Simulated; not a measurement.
## Moving the knobs of a GW run on GaAs (F-43m)

A base run on GaAs (F-43m), then changed inputs.

Main program and level: unnamed code; G0W0 on PBE, plane waves, PAW; PAW set soft_1.

## (1) The starting structure

Symmetry: F-43m, No. 216, cubic system. Conventional cell: a = 5.654 Å, b = 5.654 Å, c = 5.654 Å, α = 90.00°, β = 90.00°, γ = 90.00°. Nearest to Ga lie 4 As at 2.45 Å. Nearest to As lie 4 Ga at 2.45 Å. Farther neighbours are not listed.

The cell and positions come from the Crystallography Open Database and are kept as given unless a step says otherwise.

## (2) The base run: 6×6×6 mesh, 102 empty bands, screening to 100 eV, PAW set soft_1 files

Now the one-shot GW correction: screening in the RPA, then the self-energy of the levels asked for. This step takes PAW set soft_1 files.

Input file input.yaml:

```yaml
crystal:
  lattice:
    - [0.0, 2.82685, 2.82685]
    - [2.82685, 0.0, 2.82685]
    - [2.82685, 2.82685, 0.0]
  atoms:
    - { symbol: Ga, position: [0.0, 0.0, 0.0] }
    - { symbol: As, position: [0.25, 0.25, 0.25] }
kpoints:
  mp_grid: { grid: [6, 6, 6] }
hamiltonian:
  xc: pbe
  pseudopotentials: { kind: paw, paw: { folder: soft_1 } }
scf:
  occupations: { method: fixed }
gw:
  n_empty_bands: 102
  ecut_chi: 100
  qp_bands: [v2, c2]
  qp_kpoints: band_edges
  screening: { model: contour_deformation }
```

Launch:

```console
dft run input.yaml --threads 3 --pin off --max-ram 92160MiB --backend cuda --events-out ev --progress --plain --runs-dir out --devices 1 --max-vram 13GiB
```

Numbers of over 12 decimals in the logs are rounded to 6 here.

Output:

```text
GPUs: using 1 of 1 available (devices: 1).
Engine: dft, x86_64-unknown-linux-gnu
Pseudopotentials: kind: paw
Pseudopotential: Ga, paw, valence charge 13, recommended cutoff 420 eV (normal), soft_1/Ga.paw
Pseudopotential: As, paw, valence charge 15, recommended cutoff 420 eV (normal), soft_1/As.paw
Functional definition: PBE
  parameter kappa = 0.804
  parameter beta = 0.066725
  exchange = pbe_x(kappa = kappa, mu = beta*pi^2/3)
  correlation = pbe_c(beta = beta)
device memory: the entry about to start is reckoned to put 0.5 GiB on a device that reports 65.9 GiB free (of which the cap on the GPU budget leaves the run 13.0 GiB)
GPU FFT provider: cuFFT
GPU libraries: cuBLAS 13.8.2, cuFFT 12.4.0, cuSOLVER 12.3.4
Crystal: 2 atoms, lattice volume = 45.179 Å³
Basis set: ecut = 420 eV, 893 PW (Γ)
Bands: 18, of which v1, the nominal top of the filled ones, is band 14 counted from 1 (13 counted from 0)
Symmetry: 24 space group operations
Space group: F-43m (ITA 216), of the structure as read, at distance tolerance 3.6e-5 Å
k-points: 16 of 216 (time reversal used)
Non-local potential: Ga, projectors of the file, l = 0: 2, l = 1: 2, l = 2: 3, l = 3: 1
Non-local potential: As, projectors of the file, l = 0: 2, l = 1: 2, l = 2: 3, l = 3: 1
PAW form: soft (Blöchl's): semilocal exchange-correlation on the pseudo side does not see the compensation charge
PAW one-centre angular grid: Ga, 590 points (default); XC on 64 Gauss nodes
PAW one-centre angular grid: As, 590 points (default); XC on 64 Gauss nodes
Initial density: superposition of atomic densities (chi_scale 0.1, normalization cell, long waves kept (reshape's long-wave potential 0.00 eV rms))
Initial wavefunctions: pseudopotential atomic-orbital guess
GPU buffer pool allocated for 19683 grid points (all kernels)
GPU transforms: local potential and band sums: pruned to the plane-wave sphere, on 25×27×27
Functional: x = pbe(κ = 0.804, μ = 0.219515), c = pbe(β = 0.066725)
SCF iter   1: F=—  HF=-8639.912317 eV  |F-HF|=—  |Δ(HF+E_count)|=         —  Δρ=4.43e-2  dr2=4.96e-1  ethr=3.10e-3  ⟨swp⟩=4.5  Hψ=1239  notcnv=0  defer=24
preconditioner: auto → none  [insulator: Δε(μ)=0.521 eV  Ē_g=15.728 eV  n_scr=14 (ndim 8)  ℏωp=23.4 eV  f_vac=0.001  ε∞_Penn≈3.2]
SCF iter   2: F=—  HF=-8639.839416 eV  |F-HF|=—  |Δ(HF+E_count)|=   7.29e-2  Δρ=1.89e-2  dr2=9.00e-2  ethr=1.77e-3  ⟨swp⟩=2.0  Hψ=454  notcnv=0  defer=26
SCF iter   3: F=—  HF=-8639.834101 eV  |F-HF|=—  |Δ(HF+E_count)|=   5.31e-3  Δρ=6.13e-3  dr2=9.70e-3  ethr=3.22e-4  ⟨swp⟩=2.1  Hψ=475  notcnv=0  defer=26
SCF iter   4: F=—  HF=-8639.826188 eV  |F-HF|=—  |Δ(HF+E_count)|=   7.91e-3  Δρ=9.50e-4  dr2=1.37e-4  ethr=3.46e-5  ⟨swp⟩=2.2  Hψ=475  notcnv=0  defer=27
[...]
E_nonlocal   = -486.159870
  E_hartree    = 2132.557420
  E_xc         = -133.989272
  E_vxc        = -130.083911  (∫ρ·V_xc dr)
  E_paw        = -4005.022870  (= ΣΔE_a)
  E_vpaw       = -519.429843  (= ΣTr[D̂ρ^β])
  E_aug_tail   = -0.000239  (compensation charges beyond the density's cutoff)
  E_ewald      = -2698.727786
  E_smearing   = -0.000000  (= −TS)
  E_closure    = 0.000000  (closes the sum)
  Σ components = -8639.826293   (vs F -8639.826293, Δ=0.00e0)
--- Band table (eV; the first three rows and the last of 16) ---
  k-point 0: bands = [... 10 lower, -4.7939, 7.9331, 7.9331, 7.9331, 8.4491, 11.6676, 11.6676, 11.6676]
  k-point 1: bands = [... 10 lower, -4.4733, 5.2230, 7.5527, 7.5527, 9.5664, 12.2146, 12.2146, 12.6171]
  k-point 2: bands = [... 10 lower, -3.6463, 2.5585, 7.0068, 7.0068, 9.1504, 12.6339, 12.6339, 15.1832]
  k-point 15: bands = [... 10 lower, -2.2491, 1.2558, 4.5909, 4.7343, 11.2099, 11.3881, 15.0493, 15.3507]
--- G₀W₀: contour deformation, 7 samples at zero and on the imaginary axis and 2 off it, 216 q-points, 102 empty bands' worth ---
  eigenvalues of the whole cell's RPA ε∞ on this k-mesh (on a slab, of 1 + 4πα/V) = 50.0795, 50.0795, 50.0795; static W/v taken at q = 0 is 0.019968
  bands read: the sum over 116 bands ends inside a degenerate multiplet in 3 slots, whose members it reads at an even weight; the widest, k=0: bands 115 to 117 (counted from 1) at 2/3 each
  gw.qp_kpoints: band_edges: 8 of 16 stored k-points solved, in 1 pass; an edge of the gap read off the rows below is read off those points alone
    valence top: of the k-points left out ik 8 came nearest to being solved in a further pass, in band 14 (counted from 1, as in the quasiparticle table): it holds the edge there only if its correction is more favourable than any solved in that band by at least 0.527 eV; those differ by 0.097 eV
    conduction bottom: of the k-points left out ik 10 came nearest to being solved in a further pass, in band 15 (counted from 1, as in the quasiparticle table): it holds the edge there only if its correction is more favourable than any solved in that band by at least 0.829 eV; those differ by 0.510 eV
    ik  band        ε_KS         Σx   Σc(E_QP)       V_xc       Z   E_QP_lin       E_QP  E_QP is
     0    13      7.9331   -16.8657     1.1486   -15.3218  0.7493     7.5257     7.5378  root
     0    14      7.9331   -16.8657     1.1486   -15.3218  0.7493     7.5257     7.5378  root
     0    15      8.4491   -12.0394    -3.6065   -16.0455  0.7606     8.8611     8.8488  root
     0    16     11.6676    -7.8370    -4.2425   -12.1900  0.7451    11.7788    11.7781  root
     1    13      7.5527   -16.5279     1.2408   -14.8767  0.7471     7.1287     7.1424  root
     1    14      7.5527   -16.5279     1.2408   -14.8767  0.7471     7.1287     7.1424  root
     1    15      9.5664   -10.4272    -3.7131   -14.3934  0.7566     9.8232     9.8195  root
     1    16     12.2146    -7.9984    -4.4041   -12.5239  0.7393    12.3368    12.3361  root
[...]
12    13      5.2564   -15.6704     2.1588   -13.0194  0.7205     4.7318     4.7643  root
    12    14      5.2564   -15.6704     2.1588   -13.0194  0.7205     4.7318     4.7643  root
    12    15      9.3994    -6.8910    -3.6848   -10.4650  0.7674     9.2892     9.2887  root
    12    16      9.5941    -8.1810    -3.7121   -11.9072  0.7613     9.6082     9.6082  root
[key lines of the parts left out:]
SCF converged after 7 iterations
Free energy (F): -8639.826293 eV
Fermi energy:    7.933069 eV
```

It took 19 s on 1 × NVIDIA H100 80GB HBM3 (shared by 6 runs) with 3 threads of AMD EPYC 7R13 (Zen 3), shared host; peak memory 1.1 GiB.

This step gave:

* bands summed: 116
* RPA ε∞ on this mesh (eigenvalues): 50.08, 50.08, 50.08
* plane waves in the screening matrix: 113
* q-points in the mesh: 216
* G0W0 gap on the mesh: 1.311 eV
* k of the valence top: 0, 0, 0
* k of the conduction bottom: 0, 0, 0
* starting gap on the mesh: 0.5160 eV
* Z at the valence top: 0.7493
* Z at the conduction bottom: 0.7606
* least direct G0W0 gap on the computed points: 1.311 eV

The gap on the mesh goes from 0.52 eV to 1.31 eV, a correction of +0.79 eV. Between the two edge states, bare exchange in place of the xc potential would open the gap by 5.55 eV, and correlation takes back 4.76 eV.

## (3) Variant: potentials

Other atomic data (norm-conserving) test the pseudisation: the cutoff goes from 420 to 1142.88 eV, with the same valence electrons.

This step: G0W0 on PBE, plane waves, norm-conserving pseudopotentials.

Changes to input.yaml since step 2:

```diff
@@ -12,3 +12,3 @@
   xc: pbe
-  pseudopotentials: { kind: paw, paw: { folder: soft_1 } }
+  pseudopotentials: { kind: nc }
 scf:
```

Output:

```text
GPUs: using 1 of 1 available (devices: 1).
[...]
GPU FFT provider: cuFFT
GPU libraries: cuBLAS 13.8.2, cuFFT 12.4.0, cuSOLVER 12.3.4
Crystal: 2 atoms, lattice volume = 45.179 Å³
Basis set: ecut = 1142.878222 eV, 3839 PW (Γ)
Bands: 18, of which v1, the nominal top of the filled ones, is band 14 counted from 1 (13 counted from 0)
[... 1 set-up line as in the run before ...]
[...]
k-points: 16 of 216 (time reversal used)
[...]
GPU buffer pool allocated for 91125 grid points (all kernels)
[...]
SCF iter   1: F=—  HF=-4967.893510 eV  |F-HF|=—  |Δ(HF+E_count)|=         —  Δρ=3.52e-2  dr2=4.21e-1  ethr=3.10e-3  ⟨swp⟩=4.9  Hψ=1251  notcnv=0  defer=26
[...]
SCF iter   7: F=-4967.815004 eV  HF=-4967.815004 eV  |F-HF|=8.05e-9  |Δ(HF+E_count)|=   1.29e-7  Δρ=1.06e-5  dr2=2.13e-8  ethr=3.57e-10  ⟨swp⟩=6.6  Hψ=1143  notcnv=0
SCF 1 converged in 7 iterations: F = -4967.815004 eV  dr2 = 2.13e-8
[...]
0    13      8.8076   -16.8503     1.1497   -15.3092  0.7491     8.4043     8.4161  root
     0    14      8.8076   -16.8503     1.1497   -15.3092  0.7491     8.4043     8.4161  root
     0    15      9.3192   -12.0340    -3.6033   -16.0674  0.7604     9.7655     9.7494  root
     0    16     12.5449    -7.8325    -4.2487   -12.1939  0.7448    12.6583    12.6576  root
     1    13      8.4275   -16.5086     1.2413   -14.8612  0.7469     8.0080     8.0214  root
     1    14      8.4275   -16.5086     1.2413   -14.8612  0.7469     8.0080     8.0214  root
     1    15     10.4394   -10.4270    -3.7103   -14.4096  0.7564    10.7161    10.7117  root
     1    16     13.0915    -7.9972    -4.4099   -12.5308  0.7389    13.2160    13.2152  root
[...]
12    13      6.1316   -15.6296     2.1564   -12.9871  0.7203     5.6146     5.6455  root
    12    14      6.1316   -15.6296     2.1564   -12.9871  0.7203     5.6146     5.6455  root
    12    15     10.2758    -6.8821    -3.6864   -10.4606  0.7671    10.1683    10.1678  root
    12    16     10.4692    -8.1796    -3.7123   -11.9170  0.7611    10.4942    10.4942  root
[key lines of the parts left out:]
SCF converged after 7 iterations
Free energy (F): -4967.815004 eV
Fermi energy:    8.807593 eV
```

Run time: 19 s. Hardware: 1 × NVIDIA H100 80GB HBM3 (shared by 6 runs) with 3 threads; peak memory 1.2 GiB.

The G0W0 gap on the mesh is 1.333 eV.

Against the base:

| setting | base | variant |
| --- | --- | --- |
| files | PAW set soft_1 | norm-conserving |

| quantity | variant | base |
| --- | --- | --- |
| starting gap on the mesh | 0.512 | 0.516 |
| G0W0 gap on the mesh | 1.333 | 1.311 |
| least direct G0W0 gap on the computed points | 1.333 | 1.311 |
| Z at the valence top | 0.749 | 0.749 |
| Z at the conduction bottom | 0.760 | 0.761 |

## (4) Variant: potentials

This step: G0W0 on PBE, plane waves, PAW.

Changes to input.yaml since step 3:

```diff
@@ -12,3 +12,3 @@
   xc: pbe
-  pseudopotentials: { kind: nc }
+  pseudopotentials: { kind: paw, source: dft }
 scf:
```

Output:

```text
GPUs: using 1 of 1 available (devices: 1).
[...]
GPU FFT provider: cuFFT
GPU libraries: cuBLAS 13.8.2, cuFFT 12.4.0, cuSOLVER 12.3.4
Crystal: 2 atoms, lattice volume = 45.179 Å³
Basis set: ecut = 1020 eV, 3383 PW (Γ)
Bands: 22, of which v1, the nominal top of the filled ones, is band 18 counted from 1 (17 counted from 0)
[... 1 set-up line as in the run before ...]
[...]
k-points: 16 of 216 (time reversal used)
[...]
GPU buffer pool allocated for 110592 grid points (all kernels)
[...]
SCF iter   1: F=—  HF=-13271.000584 eV  |F-HF|=—  |Δ(HF+E_count)|=         —  Δρ=4.74e-2  dr2=6.02e-1  ethr=3.10e-3  ⟨swp⟩=4.9  Hψ=1416  notcnv=0  defer=26
[...]
SCF iter   7: F=-13270.849801 eV  HF=-13270.849801 eV  |F-HF|=5.29e-8  |Δ(HF+E_count)|=   1.36e-7  Δρ=9.18e-6  dr2=3.51e-8  ethr=2.78e-10  ⟨swp⟩=6.9  Hψ=1650  notcnv=0
SCF 1 converged in 7 iterations: F = -13270.849801 eV  dr2 = 3.51e-8
[...]
0    17      8.8571   -16.8641     1.1516   -15.3186  0.7495     8.4512     8.4631  root
     0    18      8.8571   -16.8641     1.1516   -15.3186  0.7495     8.4512     8.4631  root
     0    19      9.3752   -12.0146    -3.6045   -16.0190  0.7608     9.7875     9.7751  root
     0    20     12.5918    -7.8306    -4.2423   -12.1836  0.7452    12.7032    12.7026  root
     1    17      8.4768   -16.5264     1.2431   -14.8744  0.7473     8.0543     8.0679  root
     1    18      8.4768   -16.5264     1.2431   -14.8744  0.7473     8.0543     8.0679  root
     1    19     10.4922   -10.4113    -3.7121   -14.3767  0.7567    10.7491    10.7454  root
     1    20     13.1389    -7.9914    -4.4036   -12.5159  0.7391    13.2605    13.2598  root
[...]
12    17      6.1807   -15.6698     2.1582   -13.0201  0.7209     5.6570     5.6892  root
    12    18      6.1807   -15.6698     2.1582   -13.0201  0.7209     5.6570     5.6892  root
    12    19     10.3235    -6.8865    -3.6824   -10.4600  0.7675    10.2150    10.2145  root
    12    20     10.5178    -8.1789    -3.7103   -11.9065  0.7615    10.5351    10.5351  root
[key lines of the parts left out:]
SCF converged after 7 iterations
Free energy (F): -13270.849801 eV
Fermi energy:    8.857100 eV
```

Elapsed: 22 s, on 1 × NVIDIA H100 80GB HBM3 (shared by 6 runs) with 3 threads; peak memory 1.2 GiB; 25 s of CPU time.

The G0W0 gap on the mesh is 1.312 eV.

Against the base:

| setting | base | variant |
| --- | --- | --- |
| files | PAW set soft_1 | hard PAW |

| quantity | variant | base |
| --- | --- | --- |
| starting gap on the mesh | 0.518 | 0.516 |
| G0W0 gap on the mesh | 1.312 | 1.311 |
| least direct G0W0 gap on the computed points | 1.312 | 1.311 |
| Z at the valence top | 0.749 | 0.749 |
| Z at the conduction bottom | 0.761 | 0.761 |

## (5) Variant: frequency model

A plasmon pole stands in for the full frequency dependence of the screening; this run shows what that costs in accuracy.

This step: G0W0 on PBE, plane waves, PAW; PAW set soft_1.

input.yaml, the sections that differ from step 4:

```yaml
hamiltonian:
  xc: pbe
  pseudopotentials: { kind: paw, paw: { folder: soft_1 } }
gw:
  n_empty_bands: 102
  ecut_chi: 100
  qp_bands: [v2, c2]
  qp_kpoints: band_edges
  screening: { model: godby_needs }
# crystal, kpoints, scf: as in step 4
```

Output:

```text
GPUs: using 1 of 1 available (devices: 1).
[...]
GPU FFT provider: cuFFT
GPU libraries: cuBLAS 13.8.2, cuFFT 12.4.0, cuSOLVER 12.3.4
Crystal: 2 atoms, lattice volume = 45.179 Å³
Basis set: ecut = 420 eV, 893 PW (Γ)
Bands: 18, of which v1, the nominal top of the filled ones, is band 14 counted from 1 (13 counted from 0)
[... 1 set-up line as in the run before ...]
[...]
k-points: 16 of 216 (time reversal used)
[...]
GPU buffer pool allocated for 19683 grid points (all kernels)
[...]
SCF iter   1: F=—  HF=-8639.912317 eV  |F-HF|=—  |Δ(HF+E_count)|=         —  Δρ=4.43e-2  dr2=4.96e-1  ethr=3.10e-3  ⟨swp⟩=4.5  Hψ=1239  notcnv=0  defer=24
[...]
SCF iter   7: F=-8639.826293 eV  HF=-8639.826293 eV  |F-HF|=1.51e-8  |Δ(HF+E_count)|=   6.87e-8  Δρ=1.05e-5  dr2=3.92e-8  ethr=3.57e-10  ⟨swp⟩=4.2  Hψ=1320  notcnv=0
SCF 1 converged in 7 iterations: F = -8639.826293 eV  dr2 = 3.92e-8
[...]
0    13      7.9331   -16.8657     1.1106   -15.3218  0.7901     7.4988     7.4997  root
     0    14      7.9331   -16.8657     1.1106   -15.3218  0.7901     7.4988     7.4997  root
     0    15      8.4491   -12.0394    -3.5550   -16.0455  0.7964     8.9013     8.9003  root
     0    16     11.6676    -7.8370    -4.2582   -12.1900  0.7939    11.7625    11.7624  root
     1    13      7.5527   -16.5279     1.1947   -14.8767  0.7892     7.0952     7.0963  root
     1    14      7.5527   -16.5279     1.1947   -14.8767  0.7892     7.0952     7.0963  root
     1    15      9.5664   -10.4272    -3.6975   -14.3934  0.7958     9.8355     9.8351  root
     1    16     12.2146    -7.9984    -4.4059   -12.5239  0.7911    12.3344    12.3342  root
[...]
12    13      5.2564   -15.6704     2.0376   -13.0194  0.7784     4.6401     4.6430  root
    12    14      5.2564   -15.6704     2.0376   -13.0194  0.7784     4.6401     4.6430  root
    12    15      9.3994    -6.8910    -3.7387   -10.4650  0.8063     9.2350     9.2347  root
    12    16      9.5941    -8.1810    -3.7446   -11.9072  0.8009     9.5757     9.5757  root
[key lines of the parts left out:]
SCF converged after 7 iterations
Free energy (F): -8639.826293 eV
Fermi energy:    7.933069 eV
```

Run time: 19 s. Hardware: 1 × NVIDIA H100 80GB HBM3 (shared by 6 runs) with 3 threads; peak memory 1.2 GiB.

The G0W0 gap on the mesh is 1.401 eV.

Against the base:

| setting | base | variant |
| --- | --- | --- |
| frequency model | contour deformation | plasmon pole |

| quantity | variant | base |
| --- | --- | --- |
| starting gap on the mesh | 0.516 | 0.516 |
| G0W0 gap on the mesh | 1.401 | 1.311 |
| least direct G0W0 gap on the computed points | 1.401 | 1.311 |
| Z at the valence top | 0.790 | 0.749 |
| Z at the conduction bottom | 0.796 | 0.761 |

## (6) Summary of results

```json
{
  "base": "1.31 eV, 19 s",
  "potentials": "1.31 eV, 22 s",
  "frequency model": "1.40 eV, 19 s"
}
```

Potentials: the gap moves by +0.02 eV (the plane-wave cutoff goes from 420 to 1142.88 eV). Potentials: the gap moves by +0.001 eV (the plane-wave cutoff goes from 420 to 1020 eV). Frequency model: the gap moves by +0.09 eV. All runs here use a coarse mesh and modest cutoffs; they test settings and are not final values. The 6×6×6 mesh is coarse for this cell (its supercell is 24 Å along the shortest edge). The RPA ε∞ on it, from the PBE start, is 50.08; such meshes misread the long-range screening, most where the gap is narrow. The RPA ε∞ on this mesh reaches over 25; with a narrow direct gap a coarse mesh can overstate it, and the correction is then too small. The many-body steps are scalar-relativistic: spin-orbit coupling is not in them.

[Paths, hosts, dates, memory and timing lines, banners, echoed tables and standing remarks are left out of the program output.]

[Logs are printed without paths, hosts, clocks, repeated set-up lines and the standing remarks that a program may print on its own settings, such as how far it seeks lower states.]

[Runs of the session that timed out or met a known fault of the program may be left out.]

[Cells called generated may have been cut or substituted from an entry of the Crystallography Open Database or the Materials Project.]

[Hosts, paths, dates, database ids (printed as entryN), source tags and the programs' standing remarks are cut or masked in the printed files.]
